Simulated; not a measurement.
## Where V_O-H puts its levels in the gap of LuVO4 (I4_1/amd)

Charge states of V_O-H in LuVO4 (I4_1/amd), set against the band edges. Model: a cell of 24 host atoms with 1 O taken out and 1 H put in.

Calculated with an electronic-structure code; place-levels on r2SCAN runs: charge-transition levels and formation energies with image-charge correction and potential alignment at the atomic sites; PAW set soft_1.

### Step 1. Set-up

The cell holds 24 atoms: 4 Lu, 4 V, 15 O and 1 H. Its edges and angles: a = 7.015 Å, b = 7.015 Å, c = 6.215 Å, α = 90.0°, β = 90.0°, γ = 90.0°. It derives from LuVO4 (space group I4_1/amd). Nearest the centre at fractional (0.813, 0.500, 0.575): H24 at 0.00 Å, V7 at 1.70 Å, Lu4 at 2.25 Å, Lu1 at 2.41 Å, O9 at 2.62 Å, O21 at 2.64 Å, O22 at 2.86 Å, O16 at 2.86 Å.

Screening for the image-charge correction: ε∞ = (4.18, 4.18, 5.02), ε0 = (10.08, 10.08, 17.57), computed on the host (DFPT, PBEsol, on the r2SCAN cell), and a cell off the functional's own equilibrium shifts the ionic part.

The cell's shortest repeat is 6.2 Å.

### Step 2. What was run first

Levels follow from differences of total energies between charge states, each relaxed by itself.

Each atom starts 0.05 Å or so off its site in a random direction: a symmetric start keeps its symmetry, and would miss off-centre moves and Jahn–Teller distortions. Forces are taken at one point at (¼, ¼, ¼). The cell holds 1 electron fewer than the neutral one, with a uniform background that keeps it neutral on the whole.

The sampling was tested on the host first: at the k-points planned (1x1x1 shifted 0.25 0.25 0.25) its energy lies 0.000 eV an atom from the dense-mesh value, under the bound of 0.02 eV set for this test; that bounds the host's error, not the defect's.

One of the inputs; charge, spin and start change from state to state.

The input, qp1.relax/input.yaml:

```yaml
crystal:
  lattice:
    - [7.01514577, 0.0, 0.0]
    - [0.0, 7.01514577, 0.0]
    - [0.0, 0.0, 6.21476137]
  atoms:
    - { symbol: Lu, position: [0.0, 0.5, 0.25] }
    - { symbol: Lu, position: [0.5, 0.0, 0.75] }
    - { symbol: Lu, position: [0.0, 0.0, 0.0] }
    - { symbol: Lu, position: [0.5, 0.5, 0.5] }
    - { symbol: V, position: [0.0, 0.0, 0.5] }
    - { symbol: V, position: [0.5, 0.5, 0.0] }
    - { symbol: V, position: [0.0, 0.5, 0.75] }
    - { symbol: V, position: [0.5, 0.0, 0.25] }
    - { symbol: O, position: [0.1868775, 0.5, 0.57466726] }
    - { symbol: O, position: [0.6868775, 0.0, 0.07466726] }
    - { symbol: O, position: [0.0, 0.8131225, 0.32466726] }
    - { symbol: O, position: [0.5, 0.3131225, 0.82466726] }
    - { symbol: O, position: [0.0, 0.1868775, 0.32466726] }
    - { symbol: O, position: [0.5, 0.6868775, 0.82466726] }
    - { symbol: O, position: [0.3131225, 0.0, 0.07466726] }
    - { symbol: O, position: [0.8131225, 0.5, 0.57466726] }
    - { symbol: O, position: [0.0, 0.6868775, 0.92533274] }
    - { symbol: O, position: [0.5, 0.1868775, 0.42533274] }
    - { symbol: O, position: [0.3131225, 0.5, 0.17533274] }
    - { symbol: O, position: [0.8131225, 0.0, 0.67533274] }
    - { symbol: O, position: [0.1868775, 0.0, 0.67533274] }
    - { symbol: O, position: [0.6868775, 0.5, 0.17533274] }
    - { symbol: O, position: [0.0, 0.3131225, 0.92533274] }
    - { symbol: O, position: [0.5, 0.8131225, 0.42533274] }
  supercell: [1, 1, 1]
  defects:
    - { vacancy: 15 }
    - { interstitial: { symbol: H, position: [0.813279, 0.5, 0.573993] } }
total_charge: 1
basis:
  ecutwfc: 500
  xc_grid: 2
hamiltonian:
  xc: r2scan
  pseudopotentials: { kind: paw, paw: { folder: soft_1 } }
kpoints:
  mp_grid: { grid: [1, 1, 1], shift: [0.25, 0.25, 0.25] }
scf:
  occupations: { method: fixed }
  max_iter: 100
output:
  forces: true
  charged_corrections:
    epsilon: [4.18, 4.18, 5.02]
    static_epsilon: [10.08, 10.08, 17.57]
    defect_position: [0.813122, 0.5, 0.574667]
relax:
  f_tol: 0.02
  max_steps: 80
  random_displacement: { amplitude: 0.05, seed: 408 }
checkpoint:
  write: "../qp1.relax.run"
  compress: false
  write_wavefunctions: true
  write_every: 100000
```

Launch:

```sh
> dft run input.yaml --threads 8 --pin off --max-ram 15073MiB --backend cpu --events-out ev --progress --plain --runs-dir out
```

Defect states can disperse in a cell of this size, so the energy is taken again at a 2×2×2 shifted mesh, on the relaxed structure.

The run of this state that the levels use, under r2SCAN:

The input, qp1.point/input.yaml:

```yaml
crystal:
  checkpoint: "../qp1.relax.run"
  host: checkpoint
total_charge: 1
basis:
  ecutwfc: 500
  xc_grid: 2
hamiltonian:
  xc: r2scan
  pseudopotentials: { kind: paw, paw: { folder: soft_1 } }
kpoints:
  mp_grid: { grid: [2, 2, 2], shift: [0.5, 0.5, 0.5] }
scf:
  occupations: { method: fermi_dirac, width: 0.01 }
  max_iter: 100
output:
  forces: true
  eigenvalues: true
  charged_corrections:
    epsilon: [4.18, 4.18, 5.02]
    static_epsilon: [10.08, 10.08, 17.57]
    defect_position: [0.813122, 0.5, 0.574667]
  eigenstates: { localisation: true }
  populations: true
  band_densities: [{ bands: [v1, v1] }, { bands: [c1, c1] }]
  write_density: true
  write_potential: true
  volumetric_format: npy
  elf: true
checkpoint:
  read: "../qp1.relax.run"
  write: "../qp1.point.run"
  compress: false
  write_wavefunctions: false
  write_every: 100000
```

Relaxations under r2SCAN at one point at (¼, ¼, ¼); times on 8 threads of Arm Neoverse V1, shared host:

| charge | moment (μB) | occupations | outcome | steps | largest displacement against the far atoms (Å) | time |
| --- | --- | --- | --- | --- | --- | --- |
| 0 | 1 | fixed | converged | 21 | 0.16 | 1.9 min |
| +1 | 0 | fixed | converged | 8 | 0.10 | 27 s |
| +2 | 1 | fixed | converged | 8 | 0.15 | 55 s |

Single points under r2SCAN at a 2×2×2 shifted mesh; times on 8 threads of Arm Neoverse V1, shared host:

| charge | moment (μB) | occupations | outcome | time |
| --- | --- | --- | --- | --- |
| 0 | 1 | fermi-dirac | converged | 29 s |
| +1 | 0 | fermi-dirac | converged | 11 s |
| +2 | 1 | fermi-dirac | converged | 29 s |

Distances (Å) from the ideal centre to the nearest atoms after relaxation with r2SCAN:

| charge | moment (μB) | 1. | 2. | 3. | 4. | 5. | 6. |
| --- | --- | --- | --- | --- | --- | --- | --- |
| 0 | 1 | H 0.07 | V 1.73 | Lu 2.36 | Lu 2.46 | O 2.53 | O 2.58 |
| +1 | 0 | H 0.04 | V 1.71 | Lu 2.32 | Lu 2.50 | O 2.53 | O 2.55 |
| +2 | 1 | H 0.05 | V 1.72 | Lu 2.30 | O 2.48 | Lu 2.51 | O 2.57 |

### Step 3. place-levels, r2SCAN, a 2×2×2 shifted mesh

A charged cell interacts with its images and the background, and its potential has another zero than the host's. place-levels removes the first by a point-charge model, screened by the static dielectric constant since the ions have relaxed around the charge, and the second by comparing potentials at atoms far from the defect.

The host is a run of the defect-free crystal in the same cutoffs, grids and k-points, so that basis and sampling errors cancel in part in the differences. Its band edges come from a run of the primitive cell that searches the zone for them. Chemical potentials are energies per atom of O (O2 molecule) and H (H2 molecule), run with the same functional and cutoff.

The input, levels.point.yaml:

```yaml
host:
  run: host.point.run
  levels_from: { run: edges.point.run }
states: [q0_M1.point.run, qp1.point.run, qp2_M1.point.run]
geometry_from:
  q0_M1.point.run: q0_M1.relax.run
  qp1.point.run: qp1.relax.run
  qp2_M1.point.run: qp2_M1.relax.run
  host.point.run: host.relax.run
chemical_potentials:
  O:
    energy: -565.989614
    dataset: <sha256 of the dataset>
  H:
    energy: -15.945394
    dataset: "<sha256 of the dataset>"
epsilon: [4.18, 4.18, 5.02]
static_epsilon: [10.08, 10.08, 17.57]
vertical:
  - { from: qp1.point.run, to: qp1.point_neutral.run }
  - { from: qp2_M1.point.run, to: qp2_M1.point_neutral.run }
```

Launch:

```sh
> dft place-levels levels.point.yaml -- --threads 8 --pin off --max-ram 15073MiB
```

Numbers of over 12 decimals in the logs are rounded to 6 here.

Output:

```text
[... repeated set-up lines and file paths are left out, and long positions are rounded to six places ...]
(+2/+1) 0.010 eV beneath the valence edge (-0.022 eV without the band-filling correction), in the valence band
(+1/0) 2.700 eV above the valence edge, 0.639 eV under the conduction edge
formation energy of charge +2: +2.044 eV with the Fermi level at the valence edge
formation energy of charge +1: +2.035 eV with the Fermi level at the valence edge
formation energy of charge 0: +4.735 eV with the Fermi level at the valence edge
vertical +1 to 0: no energy, since no alignment is typed
  the change from vertical[0].from (qp1.point.run) to vertical[0].to (qp1.point_neutral.run): by its potential at epsilon [4.18, 4.18, 5.02] it stands at 0.002 0.509 0.769, with an rms radius of about 1.6 Å (1.0 0.7 1.1 Å across the planes of the cell's [...]
vertical +2 to 0: no energy, since no alignment is typed
  the change from vertical[1].from (qp2_M1.point.run) to vertical[1].to (qp2_M1.point_neutral.run): by its potential at epsilon [4.18, 4.18, 5.02] it stands at 0.986 0.513 0.723, with an rms radius of about 3.4 Å (1.8 2.1 1.9 Å across the planes of the cell's [...]
  edges by r2scan of host.levels_from (edges.point.run), its mesh sampled to repeats of 35.12 Å (the valence edge +0.098 eV and the conduction edge -0.423 eV from those of the host's own run), gap 3.339 eV; the host is sampled to repeats of 18.74 Å
  the defect's cells are sampled to repeats of 18.74 Å, like sampling
  charge +2: -79241.9969 eV with its correction of -0.114 eV, at epsilon [10.08, 10.08, 17.57], aligned at sites: -0.5292 eV, mean over 12 atomic sites at or beyond 3.11 Å from the host's site at [0.8130, 0.5007, 0.5739] by the defect at [0.8131, 0.5000, [...]
  charge +1: -79234.5253 eV with its correction of +0.049 eV, at epsilon [10.08, 10.08, 17.57], aligned at sites: -0.1872 eV, mean over 12 atomic sites at or beyond 3.11 Å from the host's site at [0.8130, 0.5007, 0.5739] by the defect at [0.8131, 0.5000, [...]
  charge 0: +0.000 eV for its dipole among its images, +0.000 omitted
  of states[2] (qp2_M1.point.run): it parts from the run at its places by a charge that spreads by about 1.9 Å along one vector (1.1 Å or more is wide), by its potential at epsilon [4.18, 4.18, 5.02], taken for that of held ions (one typed too small widens [...]
  of states[1] (qp1.point.run): its alignment with the host at atomic sites is doubtful: the mean over the far sites moves by +0.1190 eV from their farther parts to their nearer, more than 0.05 eV. [...]
  of states[0] (q0_M1.point.run): its displacements don't fall off away from the defect: farther atoms stand 0.033 Å off the host's places. [...]
  of vertical[0].from (qp1.point.run): its displacements don't fall off away from the defect: farther atoms stand 0.018 Å off the host's places. [...]
  of vertical[0].to (qp1.point_neutral.run): its displacements don't fall off away from the defect: farther atoms stand 0.018 Å off the host's places. [...]
  of vertical[1].from (qp2_M1.point.run): its displacements don't fall off away from the defect: farther atoms stand 0.032 Å off the host's places. [...]
  of vertical[1].to (qp2_M1.point_neutral.run): its displacements don't fall off away from the defect: farther atoms stand 0.032 Å off the host's places. [...]
```

Elapsed: 0.27 s, on 8 threads of Arm Neoverse V1, shared host.

Under r2SCAN the gap is 3.34 eV, (+2/+1) -0.01 (outside the gap) (with band filling), (+1/0) 2.70 eV.

Levels between the charges placed, in eV above the valence top:

|  | gap (eV) | (+2/+1) | (+1/0) |
| --- | --- | --- | --- |
| r2SCAN | 3.34 | -0.01 | 2.70 |

Corrections by state:

| charge | moment (μB) | image terms and alignment (eV) | band filling (eV) | ε used | over the lowest of its charge, as the program ranks them, band filling apart (eV) |
| --- | --- | --- | --- | --- | --- |
| +2 | 1.0 | -0.114 | -0.012 | principal values (10.08, 10.08, 17.57) | 0.000 |
| +1 | 0.0 | 0.049 | - | principal values (10.08, 10.08, 17.57) | 0.000 |
| 0 | 1.0 | 0.000 | - | - | 0.000 |

The charged structures listed were also run neutral, and place-levels reads from each pair, by the potential or the spins, how wide the charge is by which they differ; that can be the carrier of either run.

| charge | rms radius (Å) | spread where it is widest against the cell (Å) | wide from (Å) | reading |
| --- | --- | --- | --- | --- |
| +2 | 3.4 | 1.89 | 1.08 | wide |
| +1 | 1.6 | 1.07 | 1.08 | narrow |

The neutral runs of these pairs need not share the spin of the lowest neutral state, and very wide values only mean spread over the cell.

From the program's caveats on the states, each cut to its opening words:

- charge +2 (1 μB): it parts from the run at its places by a charge that spreads by about 1.9 Å along one vector (1.1 Å or more is wide), by its potential at epsilon [4.18, 4.18, [...]
- charge +2 (1 μB): a band-filling correction moves a carrier to the host's band edge, which changes its energy by -0.012 eV
- charge +2 (1 μB): its alignment with the host at atomic sites is doubtful: the mean over the far sites moves by +0.0670 eV from their farther parts to their nearer, more than [...]
- charge +2 (1 μB): its displacements don't fall off away from the defect: farther atoms stand 0.032 Å off the host's places
- charge +2 (1 μB), 0 (1 μB): flagged: stability check not made
- charge +1: its alignment with the host at atomic sites is doubtful: the mean over the far sites moves by +0.1190 eV from their farther parts to their nearer, more than [...]
- charge +1: the far atoms show a dipole or second moment of the defect's charge, for which the correction takes or leaves out 1.078 eV: further moments aren't read, and [...]
- charge +1: its displacements don't fall off away from the defect: farther atoms stand 0.018 Å off the host's places
- charge 0 (1 μB): its displacements don't fall off away from the defect: farther atoms stand 0.033 Å off the host's places

Chemical potentials of the elements' reference phases, run alike. Formation energies (elemental references), with the Fermi level at the valence top and at the conduction bottom (gap 3.34 eV):

| charge | at valence top (eV) | at conduction bottom (eV) | correction included (eV) |
| --- | --- | --- | --- |
| +2 | 2.04 | 8.72 | -0.13 |
| +1 | 2.03 | 5.37 | 0.05 |
| 0 | 4.73 | 4.73 | 0.00 |

```json
{"Fermi level (eV)": "0.00", "lowest formation energy (eV)": "2.03"}
{"Fermi level (eV)": "0.30", "lowest formation energy (eV)": "2.34"}
{"Fermi level (eV)": "0.61", "lowest formation energy (eV)": "2.64"}
{"Fermi level (eV)": "0.91", "lowest formation energy (eV)": "2.94"}
{"Fermi level (eV)": "1.21", "lowest formation energy (eV)": "3.25"}
{"Fermi level (eV)": "1.52", "lowest formation energy (eV)": "3.55"}
{"Fermi level (eV)": "1.82", "lowest formation energy (eV)": "3.86"}
{"Fermi level (eV)": "2.13", "lowest formation energy (eV)": "4.16"}
{"Fermi level (eV)": "2.43", "lowest formation energy (eV)": "4.46"}
{"Fermi level (eV)": "2.73", "lowest formation energy (eV)": "4.73"}
{"Fermi level (eV)": "3.04", "lowest formation energy (eV)": "4.73"}
{"Fermi level (eV)": "3.34", "lowest formation energy (eV)": "4.73"}
```

### Step 4. Effect of the sampling

The relaxations' own energies give the levels at their sampling, for comparison.

The input, levels.relax_mesh.yaml:

```yaml
host:
  run: host.relax.run
  levels_from: { run: edges.relax.run }
states: [q0_M1.relax.run, qp1.relax.run, qp2_M1.relax.run]
chemical_potentials:
  O:
    energy: -565.989614
    dataset: <sha256 of the dataset>
  H:
    energy: -15.945394
    dataset: "<sha256 of the dataset>"
```

Launch:

```sh
> dft place-levels levels.relax_mesh.yaml -- --threads 8 --pin off --max-ram 15073MiB
```

Output:

```text
(+2/+1) 0.003 eV beneath the valence edge, in the valence band
(+1/0) 2.715 eV above the valence edge, 0.623 eV under the conduction edge
formation energy of charge +2: +2.044 eV with the Fermi level at the valence edge
formation energy of charge +1: +2.041 eV with the Fermi level at the valence edge
formation energy of charge 0: +4.756 eV with the Fermi level at the valence edge
  edges by r2scan of host.levels_from (edges.relax.run), its mesh sampled to repeats of 35.12 Å (the valence edge +0.098 eV and the conduction edge -0.424 eV from those of the host's own run), gap 3.339 eV; the host is sampled to repeats of 9.37 Å
[... the lines on each state left out ...]
```

Run time: 0.1 s. Hardware: 8 threads.

Levels between neighbouring charges, in eV above the valence top:

|  | gap (eV) | (+2/+1) | (+1/0) |
| --- | --- | --- | --- |
| one point at (¼, ¼, ¼) | 3.34 | 0.00 | 2.72 |
| a 2×2×2 shifted mesh | 3.34 | -0.01 | 2.70 |

Going from one point at (¼, ¼, ¼) to a 2×2×2 shifted mesh moves the levels that carry no band-filling term by up to 0.02 eV and formation energies against the elements by up to 0.02 eV; band-filling terms, which differ between samplings, are in these energies.

### Step 5. Placing the levels, r2SCAN, k-mesh 1x1x1 Gamma

The energy is taken again at the zone centre alone, on the same structure.

The input, qp1.s0/input.yaml:

```yaml
crystal:
  checkpoint: "../qp1.relax.run"
  host: checkpoint
total_charge: 1
basis:
  ecutwfc: 500
  xc_grid: 2
hamiltonian:
  xc: r2scan
  pseudopotentials: { kind: paw, paw: { folder: soft_1 } }
kpoints:
  mp_grid: { grid: [1, 1, 1] }
scf:
  occupations: { method: fermi_dirac, width: 0.01 }
  max_iter: 100
output:
  forces: true
  eigenvalues: true
  charged_corrections:
    epsilon: [4.18, 4.18, 5.02]
    static_epsilon: [10.08, 10.08, 17.57]
    defect_position: [0.813122, 0.5, 0.574667]
checkpoint:
  read: "../qp1.relax.run"
  write: "../qp1.s0.run"
  compress: false
  write_wavefunctions: false
  write_every: 100000
```

Run time: 3.2 s. Hardware: 8 threads; peak memory 0.63 GiB.

The input, levels.s0.yaml:

```yaml
host:
  run: host.s0.run
  levels_from: { run: edges.s0.run }
states: [q0_M1.s0.run, qp1.s0.run, qp2_M1.s0.run]
geometry_from:
  q0_M1.s0.run: q0_M1.relax.run
  qp1.s0.run: qp1.relax.run
  qp2_M1.s0.run: qp2_M1.relax.run
  host.s0.run: host.relax.run
chemical_potentials:
  O:
    energy: -565.989614
    dataset: <sha256 of the dataset>
  H:
    energy: -15.945394
    dataset: "<sha256 of the dataset>"
```

Launch:

```sh
> dft place-levels levels.s0.yaml -- --threads 8 --pin off --max-ram 15073MiB
```

Output:

```text
(+2/+1) 0.006 eV beneath the valence edge, in the valence band
(+1/0) 2.630 eV above the valence edge, 0.708 eV under the conduction edge
formation energy of charge +2: +1.931 eV with the Fermi level at the valence edge
formation energy of charge +1: +1.925 eV with the Fermi level at the valence edge
formation energy of charge 0: +4.556 eV with the Fermi level at the valence edge
  edges by r2scan of host.levels_from (edges.s0.run), its mesh sampled to repeats of 35.12 Å (the valence edge -0.032 eV and the conduction edge -0.022 eV from those of the host's own run), gap 3.339 eV; the host is sampled to repeats of 6.21 Å
[... the lines on each state left out ...]
```

The job ended after 0.16 s (8 threads).

Under r2SCAN the gap is 3.34 eV, (+2/+1) -0.01 (outside the gap), (+1/0) 2.63 eV.

### Step 6. place-levels, r2SCAN, k-mesh 1x1x1 zone corner

The energy is taken again at a 1×1×1 shifted mesh, on the same structure.

qp1.s1/input.yaml, as its differences from qp1.s0/input.yaml of step 5:

```diff
@@ -11,3 +11,3 @@
 kpoints:
-  mp_grid: { grid: [1, 1, 1] }
+  mp_grid: { grid: [1, 1, 1], shift: [0.5, 0.5, 0.5] }
 scf:
@@ -24,3 +24,3 @@
   read: "../qp1.relax.run"
-  write: "../qp1.s0.run"
+  write: "../qp1.s1.run"
   compress: false
```

It took 3.1 s on 8 threads; peak memory 0.75 GiB.

The input, levels.s1.yaml:

```yaml
host:
  run: host.s1.run
  levels_from: { run: edges.s1.run }
states: [q0_M1.s1.run, qp1.s1.run, qp2_M1.s1.run]
geometry_from:
  q0_M1.s1.run: q0_M1.relax.run
  qp1.s1.run: qp1.relax.run
  qp2_M1.s1.run: qp2_M1.relax.run
  host.s1.run: host.relax.run
chemical_potentials:
  O:
    energy: -565.989614
    dataset: <sha256 of the dataset>
  H:
    energy: -15.945394
    dataset: "<sha256 of the dataset>"
```

Launch:

```sh
> dft place-levels levels.s1.yaml -- --threads 8 --pin off --max-ram 15073MiB
```

Output:

```text
(+2/+1) 0.000 eV above the valence edge (-0.007 eV without the band-filling correction), 3.339 eV under the conduction edge
(+1/0) 2.726 eV above the valence edge, 0.612 eV under the conduction edge
formation energy of charge +2: +2.190 eV with the Fermi level at the valence edge
formation energy of charge +1: +2.190 eV with the Fermi level at the valence edge
formation energy of charge 0: +4.917 eV with the Fermi level at the valence edge
[...]
[... the lines on each state left out ...]
```

Run time: 0.16 s. Hardware: 8 threads.

Under r2SCAN the gap is 3.34 eV, (+2/+1) 0.00 (with band filling), (+1/0) 2.73 eV; the stage before (r2SCAN, at other k-points) gave a gap of 3.34 eV and levels within 0.10 eV of these.

(Part 1 of 2 ends here.)

[Logs are printed without paths, hosts, clocks, repeated set-up lines and the standing remarks that a program may print on its own settings, such as how far it seeks lower states.]

[Hosts, paths, dates, database ids (printed as entryN), source tags and the programs' standing remarks are cut or masked in the printed files.]

[Where a table of states has a column of steps, it counts the stored structures, which are thinned; the runs took as many ionic steps or more.]

[A defect's name tells the site on which it was built; relaxed atoms can leave that site.]

[For some hosts the program warned that the k-mesh of the response run may be too coarse for force constants and the static dielectric constant; such warnings are not shown here.]
